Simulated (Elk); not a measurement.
**RbGdBr3: spin-resolved bands and density of states**

How do the spin channels of RbGdBr3 fill?

Method: PBEsol with U = 6.00 eV on Gd f; all-electron APW+lo, Dirac cores, scalar-relativistic bands, in Elk 11.2.3 (patched build).

## Step 1: The starting structure

It takes space group Pm-3m (No. 221, cubic). The conventional cell has a = 5.521 Å, b = 5.521 Å, c = 5.521 Å, α = 90.00°, β = 90.00°, γ = 90.00°. Rb has 12 Br at 3.90 Å nearest. Gd has 6 Br at 2.76 Å nearest. Nearest to Br lie 2 Gd at 2.76 Å and 4 Rb at 3.90 Å. invented: CsEuCl3 (Pm-3m) with Gd for Eu, Br for Cl, Rb for Cs. Farther neighbours and most contacts between anions are not listed.

The cell is a made-up one and need not be a known phase.

## Step 2: The magnetic state

Bands and densities of states are read from a converged potential, so the magnetic state comes first.

This is the lowest of the starts that converged (ferro +).

Moments are seeded by fields in the spheres (the last three columns under atoms), set against the wanted direction and reduced each loop.

Input file elk.in:

```
tasks
  0

xctype
  22

rgkmax
  7.0

nempty
  12

swidth
  0.008

reducebf
  0.6

epsengy
  1e-05

maxscl
  100

lmaxi
  2

gmaxvr
  16.0

spinpol
  .true.

sppath
  './'

avec
  10.43234267511 0.00000000000 0.00000000000
  0.00000000000 10.43234267511 0.00000000000
  0.00000000000 0.00000000000 10.43234267511

atoms
  3
  'Rb.in'
  1
  0.0000000000 0.0000000000 0.0000000000   0.000000 0.000000 0.000000
  'Gd.in'
  1
  0.5000000000 0.5000000000 0.5000000000   0.000000 0.000000 -0.375000
  'Br.in'
  3
  0.5000000000 0.5000000000 0.0000000000   0.000000 0.000000 0.000000
  0.5000000000 0.0000000000 0.5000000000   0.000000 0.000000 0.000000
  0.0000000000 0.5000000000 0.5000000000   0.000000 0.000000 0.000000

ngridk
  4 4 4

dft+u
  1 1
  2 3 0.220496 0.000000
```

The run is started by

```console
$ OMP_NUM_THREADS=4 elk
```

Numbers of over 12 decimals in the logs are rounded to 6 here.

The log of the run:

```text
Warning(gndstate): forces or DFT+U at lmaxo under 8 : 6
  [figures from our tests cut]: type lmaxo 8 and lmaxapw 10

--- INFO.OUT ---
┌─────────────────────────┐
│ Elk code version 11.2.3 │
└─────────────────────────┘

All units are atomic (Hartree, Bohr, etc.)

┌─────────────────────────────────────────────────┐
│ Ground-state run starting from atomic densities │
└─────────────────────────────────────────────────┘

Lattice vectors :
   10.43234268       0.000000000       0.000000000
   0.000000000       10.43234268       0.000000000
   0.000000000       0.000000000       10.43234268

Species : 1 (Rb)
 parameters loaded from : Rb.in
 name : rubidium
 nuclear charge    :   -37.00000000
 electronic charge :    37.00000000
 atomic mass :    155798.2686
 muffin-tin radius :    2.600000000
 number of radial points in muffin-tin :   1193
 inner part over the whole radius :   0.9947532429E-02
 number on inner part of muffin-tin    :    847
 approximate nuclear radius :   0.7999050501E-04
 number of mesh points to nuclear radius :    413
 atomic positions (lattice), magnetic fields (Cartesian) :
  1 :   0.00000000  0.00000000  0.00000000    0.00000000  0.00000000  0.00000000

Species : 2 (Gd)
 parameters loaded from : Gd.in
 name : gadolinium
 nuclear charge    :   -64.00000000
 electronic charge :    64.00000000
 atomic mass :    286649.2145
 muffin-tin radius :    2.781784566
 number of radial points in muffin-tin :   1393
 inner part over the whole radius :   0.9895218489E-02
 number on inner part of muffin-tin    :    997
 approximate nuclear radius :   0.9600684756E-04
 number of mesh points to nuclear radius :    512
 atomic positions (lattice), magnetic fields (Cartesian) :
  1 :   0.50000000  0.50000000  0.50000000    0.00000000  0.00000000 -0.37500000

Species : 3 (Br)
 parameters loaded from : Br.in
 name : bromine
 nuclear charge    :   -35.00000000
 electronic charge :    35.00000000
 atomic mass :    145656.0816
 muffin-tin radius :    2.384386771
 number of radial points in muffin-tin :    993
 inner part over the whole radius :   0.9952984458E-02
 number on inner part of muffin-tin    :    703
 approximate nuclear radius :   0.7858070945E-04
 number of mesh points to nuclear radius :    344
 atomic positions (lattice), magnetic fields (Cartesian) :
  1 :   0.50000000  0.50000000  0.00000000    0.00000000  0.00000000  0.00000000
  2 :   0.50000000  0.00000000  0.50000000    0.00000000  0.00000000  0.00000000
  3 :   0.00000000  0.50000000  0.50000000    0.00000000  0.00000000  0.00000000

Total number of atoms per unit cell :    5
Total muffin-tin volume :    334.1407094
 ratio of muffin-tin to unit cell volume :   0.2942956604

Spin treatment :
 spin-polarised
 global magnetic field (Cartesian) :    0.000000000       0.000000000       0.000000000
 collinear magnetisation in z-direction

Number of Bravais lattice symmetries :   48
Number of crystal symmetries         :   48
Crystal has inversion symmetry
Real symmetric eigensolver will be used

k-point grid :      4     4     4
k-point offset :    0.000000000       0.000000000       0.000000000
k-point set is reduced with full crystal symmetry group
Total number of k-points :       10

Muffin-tin radius times maximum |G+k| :    7.000000000
 using average radius
Maximum |G+k| for APW functions       :    2.792194169
Maximum (1/2)|G+k|²                   :    3.898174138
Maximum |G| for potential and density :    16.00000000
Constant for pseudocharge density :   11
 order of it for each species :   18  18  18
 order of it for pair densities of each species (exact exchange by exxq0 0: 18) :   10  12   8
Radial integration step length :    1

G-vector grid sizes :     54    54    54
Number of G-vectors :    78517

Maximum angular momentum used for
 APW functions            :    8
 outer part of muffin-tin :    6
 inner part of muffin-tin :    2

Number of empty states         :     60
Total number of valence states :    200
Total number of core states    :    128

Third-order local-orbitals added for an l without core states : T
Total number of local-orbitals :    102

Exchange-correlation functional :     22     0     0
 PBEsol, Phys. Rev. Lett. 100, 136406 (2008)
 gradient requirement :    1
 generalised gradient approximation (GGA)

DFT+U calculation
 fully localised limit (FLL)
 see Phys. Rev. B 52, R5467 (1995)
 species : 2 (Gd), l = 3, U =   0.22049600, J =   0.00000000

Smearing type :    3
 Fermi-Dirac
Smearing width :   0.8000000000E-02
Effective electronic temperature (K) :    2526.200198

Mixing type :    3
 Broyden mixing, J. Phys. A: Math. Gen. 17, L317 (1984)

Kohn-Sham potential initialised from atomic data

┌──────────────────────────────┐
│ Self-consistent loop started │
└──────────────────────────────┘

┌─────────────────┐
│ Loop number : 1 │
└─────────────────┘

Energies :
 Fermi                       :    -0.16711999651686E-01
 sum of occupied eigenvalues :     -13265.289023729
 electron kinetic            :      23387.498901517
 core electron kinetic       :      22409.726860603
 Coulomb                     :     -44841.550872005
 Coulomb potential           :     -35766.680086271
 nuclear-nuclear             :     -1908.8676768094
 electron-nuclear            :     -50130.501738440
 Hartree                     :      7197.8185432440
 Madelung                    :     -26958.210828870
 xc potential                :     -885.62036432406
 xc effective B-field        :    -0.474914
 external B-field            :      0.000000
 exchange                    :     -606.42058779310
 correlation                 :     -12.105517148296
 DFT+U                       :     0.786999
 electron entropic           :    -0.22824849232480E-01
 total energy                :     -22071.813901442
 (external B-field energy excluded from total)

Density of states at Fermi energy :    106.5272334
 (states/Hartree/unit cell)

Estimated indirect band gap :   0.6797740899E-01
 from k-point 10 to k-point 10
Estimated direct band gap   :   0.6797740899E-01
 at k-point 10

Charges :
 core                        :    128.0000000
 valence                     :    78.00000000
 interstitial                :    7.378013571
 muffin-tins (core leakage)
  species : 1 (Rb)
   atom 1                    :    35.30195215     (  0.9386090390E-04)
  species : 2 (Gd)
   atom 1                    :    62.86163708     (  0.1135725152E-04)
  species : 3 (Br)
   atom 1                    :    33.48613240     (  0.2619070577E-04)
   atom 2                    :    33.48613240     (  0.2619070577E-04)
   atom 3                    :    33.48613240     (  0.2619070577E-04)
 total in muffin-tins        :    198.6219864
 total calculated charge     :    205.9995578
 total charge                :    206.0000000
 error                       :   0.4422349481E-03

Moments :
 interstitial                :   0.5041406822E-01
 muffin-tins
  species : 1 (Rb)
   atom 1                    :   0.8645701394E-04
  species : 2 (Gd)
   atom 1                    :    5.946826038
  species : 3 (Br)
   atom 1                    :   0.6084862316E-03
   atom 2                    :   0.6084862316E-03
   atom 3                    :   0.6084862316E-03
 total in muffin-tins        :    5.948737954
 total moment                :    5.999152022

[... earlier loops left out ...]

┌──────────────────┐
│ Loop number : 31 │
└──────────────────┘

Energies :
 Fermi                       :     0.200421
 sum of occupied eigenvalues :     -13243.494127304
 electron kinetic            :      23371.565689894
 core electron kinetic       :      22411.055370455
 Coulomb                     :     -44826.448641527
 Coulomb potential           :     -35803.924863235
 nuclear-nuclear             :     -1908.8676768094
 electron-nuclear            :     -50062.899730809
 Hartree                     :      7145.3187660908
 Madelung                    :     -26924.486209910
 xc potential                :     -810.43945459597
 xc effective B-field        :    -0.695500
 external B-field            :      0.000000
 exchange                    :     -605.21897622393
 correlation                 :     -12.073655529507
 DFT+U                       :     0.769391
 electron entropic           :    -0.11403516250319E-01
 total energy                :     -22071.417595906
 (external B-field energy excluded from total)

Density of states at Fermi energy :    53.48746590
 (states/Hartree/unit cell)

Estimated indirect band gap :   0.3117691594E-02
 from k-point 1 to k-point 2
Estimated direct band gap   :   0.9294393258E-02
 at k-point 2

Charges :
 core                        :    128.0000000
 valence                     :    78.00000000
 interstitial                :    7.888299463
 muffin-tins (core leakage)
  species : 1 (Rb)
   atom 1                    :    35.36674013     (  0.9241903233E-04)
  species : 2 (Gd)
   atom 1                    :    62.19645090     (  0.1130627059E-04)
  species : 3 (Br)
   atom 1                    :    33.51616983     (  0.2601834472E-04)
   atom 2                    :    33.51616983     (  0.2601834472E-04)
   atom 3                    :    33.51616983     (  0.2601834472E-04)
 total in muffin-tins        :    198.1117005
 total calculated charge     :    205.9993172
 total charge                :    206.0000000
 error                       :   0.6827987343E-03

Moments :
 interstitial                :   0.3690175825
 muffin-tins
  species : 1 (Rb)
   atom 1                    :   0.2314649207E-02
  species : 2 (Gd)
   atom 1                    :    7.376455857
  species : 3 (Br)
   atom 1                    :  -0.5904417054E-02
   atom 2                    :  -0.5904417054E-02
   atom 3                    :  -0.5904417054E-02
 total in muffin-tins        :    7.361057255
 total moment                :    7.730074838

┌──────────────────────────────┐
│ Self-consistent loop stopped │
└──────────────────────────────┘

Warning : forces or DFT+U at lmaxo under 8 : 6

Wrote STATE.OUT
```

It took 3.4 min on 4 threads of Arm Neoverse V1, shared host; peak memory 0.73 GiB.

Spin moment in the muffin-tin sphere by atom:

```
atom  spin moment in the muffin-tin sphere (μB)
 Rb1                                       0.00
 Gd2                                       7.38
 Br3                                      -0.01
 Br4                                      -0.01
 Br5                                      -0.01
```

Read from the output:

```yaml
density_of_states_at_the_fermi_level: 1.966 states/eV/cell
moment_between_the_spheres: 0.3690 μB
magnetization: 7.730 μB
final_state: ferromagnetic
```

## Step 3: Bands and density of states

The potential is kept. Point names follow a standard table for this cell's lattice and can differ from other conventions. The density of states is interpolated from the levels on the mesh (so its value at the Fermi level can differ from the smeared one of the ground-state run), and the bands are solved anew along a path of special points.

elk.in: that of step 2 with these lines changed.

```diff
@@ -1,3 +1,7 @@
 tasks
-  0
+  10
+  20
+  15
+  33
+  73
 
@@ -48,3 +52,3 @@
   1
-  0.5000000000 0.5000000000 0.5000000000   0.000000 0.000000 -0.375000
+  0.5000000000 0.5000000000 0.5000000000   0.000000 0.000000 -0.000375
   'Br.in'
@@ -61 +65,22 @@
   2 3 0.220496 0.000000
+
+wplot
+  300 60 1
+  -0.35000 0.25000
+
+plot1d
+  7 84
+  0.00000000 0.00000000 0.00000000
+  0.00000000 0.50000000 0.00000000
+  0.50000000 0.50000000 0.00000000
+  0.00000000 0.00000000 0.00000000
+  0.50000000 0.50000000 0.50000000
+  0.00000000 0.50000000 0.00000000
+  0.50000000 0.50000000 0.50000000
+
+plot3d
+  0 0 0
+  1 0 0
+  0 1 0
+  0 0 1
+  28 28 28
```

The run is started by

```console
$ OMP_NUM_THREADS=4 elk
```

The log of the run:

```text
┌─────────────────────────────────┐
│ Elk code version 11.2.3 started │
└─────────────────────────────────┘

Info(readinput): the functional depends on the density's gradient
 muffin-tin radial points multiplied by    2.00000
 (not where nrmtscf is given)

┌───────────────────┐
│ Current task : 10 │
└───────────────────┘
Info(checkmt): changed muffin-tin radius of species 2 (Gd) from   2.8000 to   2.7818
Info(checkmt): changed muffin-tin radius of species 3 (Br) from   2.4000 to   2.3844

Info(writedos):
 Total density of states written to TDOS.OUT

 Partial density of states written to PDOS_Sss_Aaaaa.OUT
 for all species and atoms

 Spin-quantisation axis :    0.000000000       0.000000000       1.000000000

 Eigenvalues of a random matrix symmetrised with the site
 symmetries in the Yₗₘ basis written to ELMIREP.OUT for all
 species and atoms. Degenerate eigenvalues correspond to
 irreducible representations of each site symmetry group

 Interstitial density of states written to IDOS.OUT

 Fermi energy is at zero in plots

 DOS units are states/Hartree/unit cell

┌───────────────────┐
│ Current task : 20 │
└───────────────────┘

Info(bandstr):
 Band structure plot written to BAND.OUT

 Fermi energy is at zero in plot

 Vertex location lines written to BANDLINES.OUT

┌───────────────────┐
│ Current task : 15 │
└───────────────────┘

Info(writelsj):
 muffin-tin L, S and J expectation values written to LSJ.OUT

┌───────────────────┐
│ Current task : 33 │
└───────────────────┘

Info(rhoplot): 3D density plot written to RHO3D.OUT

┌───────────────────┐
│ Current task : 73 │
└───────────────────┘

Info(vecplot):
 3D magnetisation density written to MAG3D.OUT

┌──────────────────┐
│ Elk code stopped │
└──────────────────┘
```

The job ended after 83 s (4 threads; peak memory 0.87 GiB; 5 min of CPU time).

Electronic bands along the path, in eV, zero at the Fermi level; # counts the bands kept:

```
          point    #10    #11    #12    #13    #36   #37   #38   #39
              Γ  -0.91  -0.90  -0.90  -0.24  -0.13  0.00  0.00  0.00
0.55 of the way  -0.84  -0.06  -0.05   0.55   0.10  0.69  0.78  0.78
              X  -0.79   0.73   0.74   1.20   0.18  1.41  1.41  1.46
0.45 of the way  -0.18   0.76   0.96   1.27   0.72  1.37  1.38  1.42
              M   0.79   0.79   1.32   1.70   1.35  1.35  1.37  1.47
        halfway  -0.17  -0.08   0.24   0.99   0.69  0.79  0.90  1.23
              Γ  -0.91  -0.90  -0.90  -0.24  -0.13  0.00  0.00  0.00
        halfway   0.15   0.37   0.37   1.52   0.85  1.06  1.06  1.42
              R   1.16   1.81   1.81   1.81   1.02  1.20  1.20  1.20
        halfway   0.33   0.94   1.15   1.97   1.03  1.29  1.34  1.41
              X  -0.79   0.73   0.74   1.20   0.18  1.41  1.41  1.46
0.47 of the way   0.22   0.91   1.10   2.02   0.97  1.31  1.35  1.40
              R   1.16   1.81   1.81   1.81   1.02  1.20  1.20  1.20
```

The density of states has structure finer than the step of the table below, so its rows give means over 0.5 eV, whole bins alone (the curve runs from -9.52 to 6.75 eV). Peaks (eV: height): up -6.20: 5.62, -4.79: 5.88, 4.41: 5.77, 5.55: 5.41; down -6.04: 6.42, -4.84: 6.88, 1.52: 21.1, 4.63: 7.95; Rb1 p up 3.21: 0.0476, 3.59: 0.0504, 4.41: 0.0669, 5.61: 0.181; Rb1 p down 3.59: 0.0502, 4.57: 0.0584, 5.39: 0.0777, 5.82: 0.194; Gd2 f up -4.95: 0.075, 4.63: 0.034, 5.66: 0.0444, 6.59: 0.0403.

The density of states by energy, zero at the Fermi level; means over each step; 7 of 8 lines; values in states/eV/cell:

```
energy (eV)       up    down  Rb1 p up  Rb1 p down  Gd2 f up  Gd2 f down  Br3 p up
       -8.5        0       0         0           0         0           0         0
       -8.0  0.00478       0         0           0    3.2e-6           0    8.4e-4
       -7.5    0.615  0.0990    2.9e-5           0   0.00238      5.8e-5     0.111
       -7.0     1.17    1.23    5.6e-4      2.4e-4   0.00626     0.00145     0.215
       -6.5     3.57    2.36    0.0123     0.00656    0.0160     0.00344     0.670
       -6.0     4.14    5.17    0.0154      0.0204    0.0304      0.0174     0.804
       -5.5     2.65    3.26   0.00785     0.00986    0.0246      0.0176     0.537
       -5.0     4.36    4.39   0.00844     0.00728    0.0594      0.0511     0.987
       -4.5     1.50    1.51    7.2e-4      7.2e-4   0.00894     0.00768     0.358
       -4.0        0       0         0           0         0           0         0
       -3.5        0       0         0           0         0           0         0
       -3.0        0       0         0           0         0           0         0
       -2.5        0       0         0           0         0           0         0
       -2.0        0       0         0           0         0           0         0
       -1.5        0       0         0           0         0           0         0
       -1.0   0.0385       0         0           0    9.0e-6           0    8.6e-5
       -0.5    0.575       0    2.1e-4           0    8.4e-4           0   0.00593
        0.0     1.57   0.102   0.00159      3.8e-5   0.00384     0.00204    0.0301
        0.5     2.15    1.09   0.00323     0.00192   0.00415      0.0906    0.0557
        1.0     2.10    3.89   0.00468     0.00679   0.00315        1.69    0.0427
        1.5     1.69    12.1   0.00428     0.00620   0.00193        10.3    0.0302
        2.0     1.40    4.47   0.00635      0.0148   0.00154        1.30    0.0315
        2.5     2.95    2.51    0.0285      0.0138   0.00507      0.0791    0.0620
        3.0     2.08    2.39    0.0254      0.0254   0.00778      0.0236    0.0421
        3.5     2.85    2.09    0.0347      0.0346    0.0172      0.0429    0.0586
        4.0     2.14    2.90    0.0174      0.0242    0.0118      0.0576    0.0599
        4.5     3.78    4.34    0.0385      0.0343    0.0244      0.0467    0.0872
        5.0     1.95    2.17    0.0338      0.0292    0.0103      0.0297    0.0457
        5.5     3.87    2.62     0.117      0.0721    0.0299      0.0291     0.119
        6.0     1.29    3.13    0.0354       0.107    0.0150      0.0637    0.0517
```

## Step 4: Summary of results

* state: ferromagnetic
* largest moment: 7.38 μB

Right at the Fermi level (the table gives means over its steps) the density of states is 1.7 states/eV a cell for spin up and 0.058 for spin down. The state is the lowest of the starts that converged; no opposed start was among them. These are Kohn–Sham levels without spin–orbit coupling. The f shell is half filled, so the spin-only picture is fair. With a GGA and lmaxo under 10 this build's totals carry angular errors that reach some ten meV an atom in oxides, so smaller differences are in doubt.

[Logs and program files are shortened in this print: banners, set-up blocks, solver, clock and traceback lines can be left out without a mark of their own.]

[Logs are printed without paths, hosts, clocks, repeated set-up lines and the standing remarks that a program may print on its own settings, such as how far it seeks lower states.]

[Hosts, paths, dates, database ids (printed as entryN), source tags and the programs' standing remarks are cut or masked in the printed files.]

[Where a cell is said to come from a database of computed structures, the database is the Materials Project.]
